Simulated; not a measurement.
# GaO (model structure): what the settings do to the optical spectrum

Aim: to see which settings the spectrum of GaO (model structure) depends on, and what each costs. The cell was made here by substitution or stacking, whether or not such a phase is known. The cell given below was relaxed beforehand with the program.

Main program and level: unnamed code; DFT, PBE, plane-wave PAW, default files, scalar-relativistic, independent-particle optical response without local fields.

## 1. Set-up

The cell holds 4 atoms: 2 Ga and 2 O. Cell: a = 3.099 Å, b = 5.368 Å, c = 31.662 Å, α = 90.0°, β = 90.0°, γ = 30.0°. All S replaced by O in a single layer of GaS. Vacuum lies along c.

## 2. Spectrum

With the density converged, the vertical transitions are summed over the zone.

The input, input.yaml:

```yaml
crystal:
  lattice:
    - [3.0992659771, 0.0, 0.0]
    - [4.6488989657, 2.6840430693, 0.0]
    - [0.0, 0.0, 31.661982814]
  atoms:
    - { symbol: Ga, position: [0.0, 0.0, 0.3656518368] }
    - { symbol: Ga, position: [0.0, 0.0, 0.2865498943] }
    - { symbol: O, position: [0.0, 0.6666666667, 0.3887816234] }
    - { symbol: O, position: [0.0, 0.6666666667, 0.2634201076] }
  periodic: [true, true, false]
kpoints:
  mp_grid: { grid: [17, 17, 1] }
scf:
  occupations: { method: fixed }
hamiltonian:
  xc: pbe
  pseudopotentials: { kind: paw }
output:
  optics:
    e_range: [0, 12]
    de: 0.05
    sigma: 0.05
    nscf_kmesh: { grid: [29, 29, 1] }
    bands: { spectra_wanted_up_to: 12 }
```

The run is started by

```console
$ dft run input.yaml --threads 4 --pin off --max-ram 8192MiB --backend cpu --events-out ev --progress --plain --runs-dir out
```

Numbers of over 12 decimals in the logs are rounded to 6 here.

The log of the run:

```text
[...]
Crystal: 4 atoms, lattice volume = 263.382 Å³
Basis set: ecut = 420 eV, 5109 PW (Γ)
Bands: 23, of which v1, the nominal top of the filled ones, is band 19 counted from 1 (18 counted from 0)
[...]
Space group: P-6m2 (ITA 187), of the structure as read, at distance tolerance 6.4e-5 Å
k-points: 33 of 289 (time reversal used)
[...]
preconditioner: auto → Resta (q_TF=auto, 1.976 Å⁻¹)  ε∞=1.8  [insulator: Δε(μ)=1.611 eV  Ē_g=16.164 eV  n_scr=18 (ndim 8)  ℏωp=14.1 eV  f_vac=0.778  ε∞_Penn≈1.8  vacuum switching on, ρ_ref=1.9e-2 e/Å³]
[...]
SCF 1 converged in 10 iterations: F = -8701.692884 eV  dr2 = 4.48e-13
[...]
SCF converged after 10 iterations
Free energy (F): -8701.692884 eV
[...]
Fermi energy:    -6.947157 eV
[...]
(head of the table of spectra)
# eps_inf(xx yy zz) = 1.992700 1.992700 1.961780
# eps_inf_bands = all
# eps_inf_summed_bands(xx yy zz) = 1.951266 1.951266 1.913538
# eps_inf_completed(xx yy zz) = 1.992700 1.992700 1.961780
# k_sum = mesh_cells
# eps2_relative_error = 0.0101
# eps_inf_relative_error = 0.0040
# f_sum_n_eff(xx yy zz) = 11.601633 11.601633 10.426641 of n_electrons = 38.000000
# f_sum_n_eff_momentum_only(xx yy zz) = 11.543649 11.543649 10.330115
# n_bands = 46
# n_bands_set_by = photon_energy
# valid_up_to_ev = 16.280389
# evaluated_top_ev = 38.800000
# all_electron_strengths = true
# band_completion = completed
# lanczos_steps = 9
# wanted_up_to_ev = 12.000000
# change_inside_cells = 0.0004 (estimated)
```

Run time: 63 s. Hardware: 4 threads of Intel Xeon 6975P-C (Granite Rapids), shared host; peak memory 1.9 GiB.

Read-outs, printed or worked out from the files:

- static polarisability along x: 2.501 Å
- onset (0.5 % absorbance, or the direct gap if higher): 3.107 eV
- strongest absorbance peak: 3.762 eV
- peak absorbance: 18.82 %
- least direct gap on the mesh: 2.181 eV
- bands summed: 46
- spectra valid up to: 16.28 eV
- program's estimate of the k-sum error in Im epsilon: 1 %
- electrons in the f-sum: 11.60

The absorbance of the free sheet, E ∥ x or y has structure finer than the step of the table below, so its rows give means over 0.25 eV, whole bins alone (the curve runs from 0 to 12 eV). Peaks (eV: height): 3.750: 18.7, 6.300: 12.8, 8.400: 14.2, 10.300: 12.1, 11.300: 13.8, 11.550: 15.6.

The absorbance of the free sheet, E ∥ x or y by photon energy; means over each step:

photon energy (eV), absorbance of the free sheet, E ∥ x or y (%) and a bar:
```
     2.75        0.0 
     3.00        0.1 
     3.25        5.8 ############
     3.50        8.9 ##################
     3.75       14.8 ##############################
     4.00        8.5 #################
     4.25        5.7 ############
     4.50        4.5 #########
     4.75        3.8 ########
     5.00        3.4 #######
     5.25        3.6 #######
     5.50        3.8 ########
     5.75        5.6 ###########
     6.00        9.5 ###################
     6.25       11.5 #######################
     6.50       10.5 #####################
     6.75       10.6 ######################
     7.00       10.6 ######################
     7.25       10.1 ####################
     7.50       10.2 #####################
     7.75       10.8 ######################
     8.00       12.3 #########################
     8.25       12.2 #########################
     8.50       12.1 #########################
     8.75        6.9 ##############
     9.00        7.1 ###############
     9.25        6.2 #############
     9.50        8.0 ################
     9.75       10.3 #####################
    10.00       11.2 #######################
    10.25       11.6 ########################
    10.50       10.2 #####################
    10.75        8.8 ##################
    11.00        8.5 #################
    11.25       11.8 ########################
    11.50       12.6 ##########################
    11.75       13.1 ###########################
```

## 3. Line width, 0.3 eV

The broadening is typed; it stands in for lifetimes and for the finite mesh, and it sets peak heights.

input.yaml, as its differences from that of step 2:

```diff
@@ -22,3 +22,3 @@
     de: 0.05
-    sigma: 0.05
+    sigma: 0.3
     nscf_kmesh: { grid: [29, 29, 1] }
```

The log of the run:

```text
[...]
Crystal: 4 atoms, lattice volume = 263.382 Å³
Basis set: ecut = 420 eV, 5109 PW (Γ)
Bands: 23, of which v1, the nominal top of the filled ones, is band 19 counted from 1 (18 counted from 0)
[...]
k-points: 33 of 289 (time reversal used)
[...]
SCF 1 converged in 10 iterations: F = -8701.692884 eV  dr2 = 4.48e-13
[...]
SCF converged after 10 iterations
Free energy (F): -8701.692884 eV
[...]
Fermi energy:    -6.947157 eV
[...]
(head of the table of spectra)
# eps_inf(xx yy zz) = 1.994346 1.994346 1.964009
# eps_inf_bands = all
# eps_inf_summed_bands(xx yy zz) = 1.955831 1.955831 1.919898
# eps_inf_completed(xx yy zz) = 1.994346 1.994346 1.964009
# k_sum = mesh_cells
# eps2_relative_error = 0.0025
# eps_inf_relative_error = 0.0043
# f_sum_n_eff(xx yy zz) = 11.905859 11.905859 10.850261 of n_electrons = 38.000000
# f_sum_n_eff_momentum_only(xx yy zz) = 11.761264 11.761264 10.692798
# n_bands = 49
# n_bands_set_by = photon_energy
# valid_up_to_ev = 16.322300
# evaluated_top_ev = 41.750000
# all_electron_strengths = true
# band_completion = completed
# lanczos_steps = 8
# wanted_up_to_ev = 12.000000
# change_inside_cells = 0.0002 (estimated)
```

Wall time 48 s (4 threads); peak memory 1.9 GiB; 3 min of CPU time.

This step gave:

```
static polarisability along x                         : 2.505 Å
onset (0.5 % absorbance, or the direct gap if higher) : 2.859 eV
strongest absorbance peak                             : 11.63 eV
peak absorbance                                       : 12.72 %
bands summed                                          : 49
spectra valid up to                                   : 16.32 eV
program's estimate of the k-sum error in Im epsilon   : 0.25 %
electrons in the f-sum                                : 11.91
```

The absorbance of the free sheet has structure finer than the step of the table below, so its rows give means over 0.5 eV, whole bins alone (the curve runs from 0 to 12 eV). Peaks (eV: height): base run 3.75: 18.7, 6.30: 12.8, 8.40: 14.2, 10.30: 12.1, 11.30: 13.8, 11.55: 15.6; line width, 0.3 eV 3.75: 11.8, 8.20: 12.2, 10.15: 11.2, 11.65: 12.7.

The runs together. Absorbance of the free sheet against photon energy; means over each step:

```
photon energy (eV)  base run (%)  line width, 0.3 eV (%)
               2.0             0                       0
               2.5             0                  0.0257
               3.0          1.19                    1.94
               3.5          9.79                    9.10
               4.0          9.62                    9.49
               4.5          4.56                    4.88
               5.0          3.51                    3.65
               5.5          4.03                    4.48
               6.0          9.05                    8.74
               6.5          10.9                    10.8
               7.0          10.5                    10.5
               7.5          10.2                    10.5
               8.0          11.8                    11.8
               8.5          11.2                    10.7
               9.0          6.78                    7.22
               9.5          7.92                    8.24
              10.0          11.2                    10.8
              10.5          10.4                    10.2
              11.0          9.13                    9.68
              11.5          12.7                    12.2
```

The static polarisability hardly moves (2.501 to 2.505 Å), the least direct gap stays at 2.18 eV and the onset goes from 3.11 to 2.86 eV, in 75 % of the base run's time.

## 4. Outcome

```json
{"static polarisability along x": "2.50 Å", "onset (0.5 % absorbance, or the direct gap if higher)": "3.11 eV", "strongest absorbance peak": "3.76 eV", "peak absorbance": "18.8 %"}
```

**Reading.** The static polarisability changes by under 1 % in “line width, 0.3 eV”. The absorbance passes 0.5 % only at 3.11 eV, 0.93 eV above the least direct gap: the lowest transitions are weak or forbidden for this polarisation, or few states take part. Excitons and phonon-assisted transitions are missing, and so are local fields; PBE gaps are as a rule too small, which pulls the onset down and the polarisability up. In the base run ε includes the program's bounded estimate of what the bands above those summed add. In the base run the cell is 31.7 Å high, and the in-plane polarisability is (ε − 1) times that height over 4π; a run in another cell uses its own height. Besides steps told in other documents, this task had 1 step that the program refused or didn't finish; those not told in a step above aren't shown.

[Logs are printed without paths, hosts, clocks, repeated set-up lines and the standing remarks that a program may print on its own settings, such as how far it seeks lower states.]

[Hosts, paths, dates, database ids (printed as entryN), source tags and the programs' standing remarks are cut or masked in the printed files.]
